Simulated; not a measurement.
# What other settings do to the phonons of Cs (Im-3m, 1 atom in the cell)

Wanted: the effect of changed and faulty phonon settings on Cs (Im-3m, 1 atom in the cell).

Program: an electronic-structure code. Level of theory: DFT PBEsol, scalar-relativistic, plane waves, PAW; PAW set soft_1. Results are calculated unless marked as measured.

Report form: the programs' logs are mostly left out.

### 1. Starting point

Symmetry: Im-3m, No. 229, cubic system. Conventional cell: a = 6.010 Å, b = 6.010 Å, c = 6.010 Å, α = 90.00°, β = 90.00°, γ = 90.00°.

### 2. Phonons on a q mesh

The cell comes from relaxations at this level that are not shown. Stability and thermal properties need the whole zone. Linear response on a 4×4×4 q mesh gives force constants as far as a supercell of that size would.

Input file input.yaml:

```yaml
crystal:
  lattice:
    - [-3.0049432549, 3.0049432549, 3.0049432549]
    - [3.0049432549, -3.0049432549, 3.0049432549]
    - [3.0049432549, 3.0049432549, -3.0049432549]
  atoms:
    - { symbol: Cs, position: [0.0, 0.0, 0.0] }
kpoints:
  mp_grid: { grid: [12, 12, 12] }
hamiltonian:
  xc: pbesol
  pseudopotentials: { kind: paw, paw: { folder: soft_1 }, xc_functional: pbe }
scf:
  occupations: { method: methfessel_paxton, width: 0.2 }
output:
  eigenvalues: true
phonons:
  method: dfpt
  qmesh: [4, 4, 4]
  temperatures: { t_max: 1000, t_step: 50 }
  qpath:
    path:
      - [[0.0, 0.0, 0.0], [0.5, -0.5, 0.5], [0.0, 0.0, 0.5], [0.0, 0.0, 0.0], [0.25, 0.25, 0.25], [0.5, -0.5, 0.5]]
      - [[0.25, 0.25, 0.25], [0.0, 0.0, 0.5]]
    npoints: 10
```

On the command line:

```bash
dft run input.yaml --threads 4 --pin off --max-ram 10240MiB --backend cpu --events-out ev --progress --plain --runs-dir out
```

It took 2.2 min on 4 threads of Intel Xeon Platinum 8488C (Sapphire Rapids), shared host; peak memory 3.9 GiB.

This step gave:

| Item | Value |
| --- | --- |
| volume per atom | 108.5 Å³ |
| gap on the k-mesh | 0 eV |
| sum-rule residual before enforcement | 1.54e-5 eV/Å² |
| lowest frequency on the path | 0 cm⁻¹ |
| highest frequency on the path or at a solved wavevector | 37.41 cm⁻¹ |
| mean frequency | 23.5 cm⁻¹ |
| Debye temperature (second moment) | 47 K |
| logarithmic mean frequency | 21.4 cm⁻¹ |
| lowest mode on the q mesh (acoustic modes at Γ apart) | 5.06 cm⁻¹ |
| zero-point energy per atom | 4.37 meV |
| heat capacity at 300 K | 24.91 J/(mol atoms K) |
| vibrational entropy at 300 K | 81.72 J/(mol atoms K) |

Frequencies (cm⁻¹) solved at each irreducible wavevector; negative means imaginary. Frequencies by wavevector, by row:

| q in reciprocal lattice units | star | mode 1 | mode 2 | mode 3 |
| --- | --- | --- | --- | --- |
| 0 0 0 | 1 | 0 | 0 | 0 |
| 0 0 0.25 | 12 | 5.1 | 15.6 | 25.1 |
| 0 0 -0.5 | 6 | 6.9 | 22.2 | 37.4 |
| 0 0.25 0.25 | 24 | 13.7 | 25.7 | 33.8 |
| 0.25 0.25 0.25 | 2 | 27.8 | 27.8 | 27.8 |
| 0.25 0.25 -0.25 | 6 | 23.1 | 23.1 | 25.6 |
| 0.25 -0.5 -0.5 | 12 | 23.7 | 28.9 | 35.6 |
| -0.5 -0.5 -0.5 | 1 | 34.3 | 34.3 | 34.3 |

Symmetry leaves 8 wavevectors to solve. The lowest mode among them, the acoustic zeros apart, lies at q = (0, 0, 0.25) and is real, 5.1 cm⁻¹.

### 3. Test: Fermi-Dirac smearing 0.25 eV

The change under test: Fermi-Dirac smearing 0.25 eV. Smearing changes how the states near the Fermi level or the gap screen a displacement. Against the base run the input also has a 2×2×2 q mesh.

input.yaml, as its differences from that of step 2:

```diff
@@ -13,3 +13,3 @@
 scf:
-  occupations: { method: methfessel_paxton, width: 0.2 }
+  occupations: { method: fermi_dirac, width: 0.25 }
 output:
@@ -18,3 +18,3 @@
   method: dfpt
-  qmesh: [4, 4, 4]
+  qmesh: [2, 2, 2]
   temperatures: { t_max: 1000, t_step: 50 }
```

Elapsed: 25 s, on 4 threads; peak memory 1.6 GiB; 89 s of CPU time.

Numbers from this step:

```
sum-rule residual before enforcement                    : 2.43e-4 eV/Å²
highest frequency on the path or at a solved wavevector : 36 cm⁻¹
mean frequency                                          : 23.2 cm⁻¹
Debye temperature (second moment)                       : 46 K
logarithmic mean frequency                              : 21.3 cm⁻¹
lowest mode on the q mesh (acoustic modes at Γ apart)   : 7.81 cm⁻¹
zero-point energy per atom                              : 4.31 meV
vibrational entropy at 300 K                            : 81.81 J/(mol atoms K)
```

Frequencies (cm⁻¹) solved at each irreducible wavevector; negative means imaginary. Frequencies by wavevector, by row:

| q in reciprocal lattice units | star | mode 1 | mode 2 | mode 3 |
| --- | --- | --- | --- | --- |
| 0 0 0 | 1 | 0 | 0 | 0 |
| 0 0 -0.5 | 6 | 7.8 | 22.4 | 36 |
| -0.5 -0.5 -0.5 | 1 | 33.7 | 33.7 | 33.7 |

With Fermi-Dirac smearing 0.25 eV the modes at the wavevectors that both meshes hold move by up to 1.4 cm⁻¹.

### 4. Test: Gaussian smearing 0.3 eV

The change under test: Gaussian smearing 0.3 eV. Smearing changes how the states near the Fermi level or the gap screen a displacement. Against the base run the input also has a 2×2×2 q mesh.

input.yaml, as its differences from that of step 3:

```diff
@@ -13,3 +13,3 @@
 scf:
-  occupations: { method: fermi_dirac, width: 0.25 }
+  occupations: { method: gaussian, width: 0.3 }
 output:
```

Wall time 21 s (4 threads); peak memory 1.5 GiB.

Numbers from this step:

```yaml
sum_rule_residual_before_enforcement: 8.05e-6 eV/Å²
highest_frequency_on_the_path_or_at_a_solved_wavevector: 37.13 cm⁻¹
mean_frequency: 23.7 cm⁻¹
debye_temperature_second_moment: 47 K
logarithmic_mean_frequency: 21.7 cm⁻¹
lowest_mode_on_the_q_mesh_acoustic_modes_at_gamma_apart: 7.76 cm⁻¹
zero_point_energy_per_atom: 4.4 meV
vibrational_entropy_at_300_k: 81.39 J/(mol atoms K)
```

Frequencies (cm⁻¹) solved at each irreducible wavevector; negative means imaginary. Frequencies by wavevector, by row:

| q in reciprocal lattice units | star | mode 1 | mode 2 | mode 3 |
| --- | --- | --- | --- | --- |
| 0 0 0 | 1 | 0 | 0 | 0 |
| 0 0 -0.5 | 6 | 7.8 | 22.6 | 37.1 |
| -0.5 -0.5 -0.5 | 1 | 34.2 | 34.2 | 34.2 |

With Gaussian smearing 0.3 eV the modes at the wavevectors that both meshes hold move by up to 0.9 cm⁻¹.

For the highest frequency on the path or at a solved wavevector, step 3 gave 36 cm⁻¹; this run, with occupations Gaussian and smearing width 0.3 eV, gives 37.1 cm⁻¹ (+3 %).

### 5. Outcome

| Quantity | Value |
| --- | --- |
| highest frequency, base (4×4×4) | 37.4 cm⁻¹ |
| highest frequency, Fermi-Dirac smearing 0.25 eV (2×2×2) | 36.0 cm⁻¹ |
| highest frequency, Gaussian smearing 0.3 eV (2×2×2) | 37.1 cm⁻¹ |

Of the tests that ran, the largest move (1.4 cm⁻¹) comes with Fermi-Dirac smearing 0.25 eV. With Fermi-Dirac smearing 0.25 eV the modes at the wavevectors that both meshes hold move by up to 1.4 cm⁻¹. With Gaussian smearing 0.3 eV the modes at the wavevectors that both meshes hold move by up to 0.9 cm⁻¹. With no gap, or one that is small against the smearing, the frequencies hang on the k mesh and the smearing, most of all near Kohn anomalies. Spin-orbit coupling is left out, which can matter for the heavy elements here. The PAW files were made for PBE and serve the other functionals too. These are harmonic frequencies at zero temperature: anharmonic shifts, linewidths and thermal expansion are left out.

[Logs are printed without paths, hosts, clocks, repeated set-up lines and the standing remarks that a program may print on its own settings, such as how far it seeks lower states.]

[Hosts, paths, dates, database ids (printed as entryN), source tags and the programs' standing remarks are cut or masked in the printed files.]
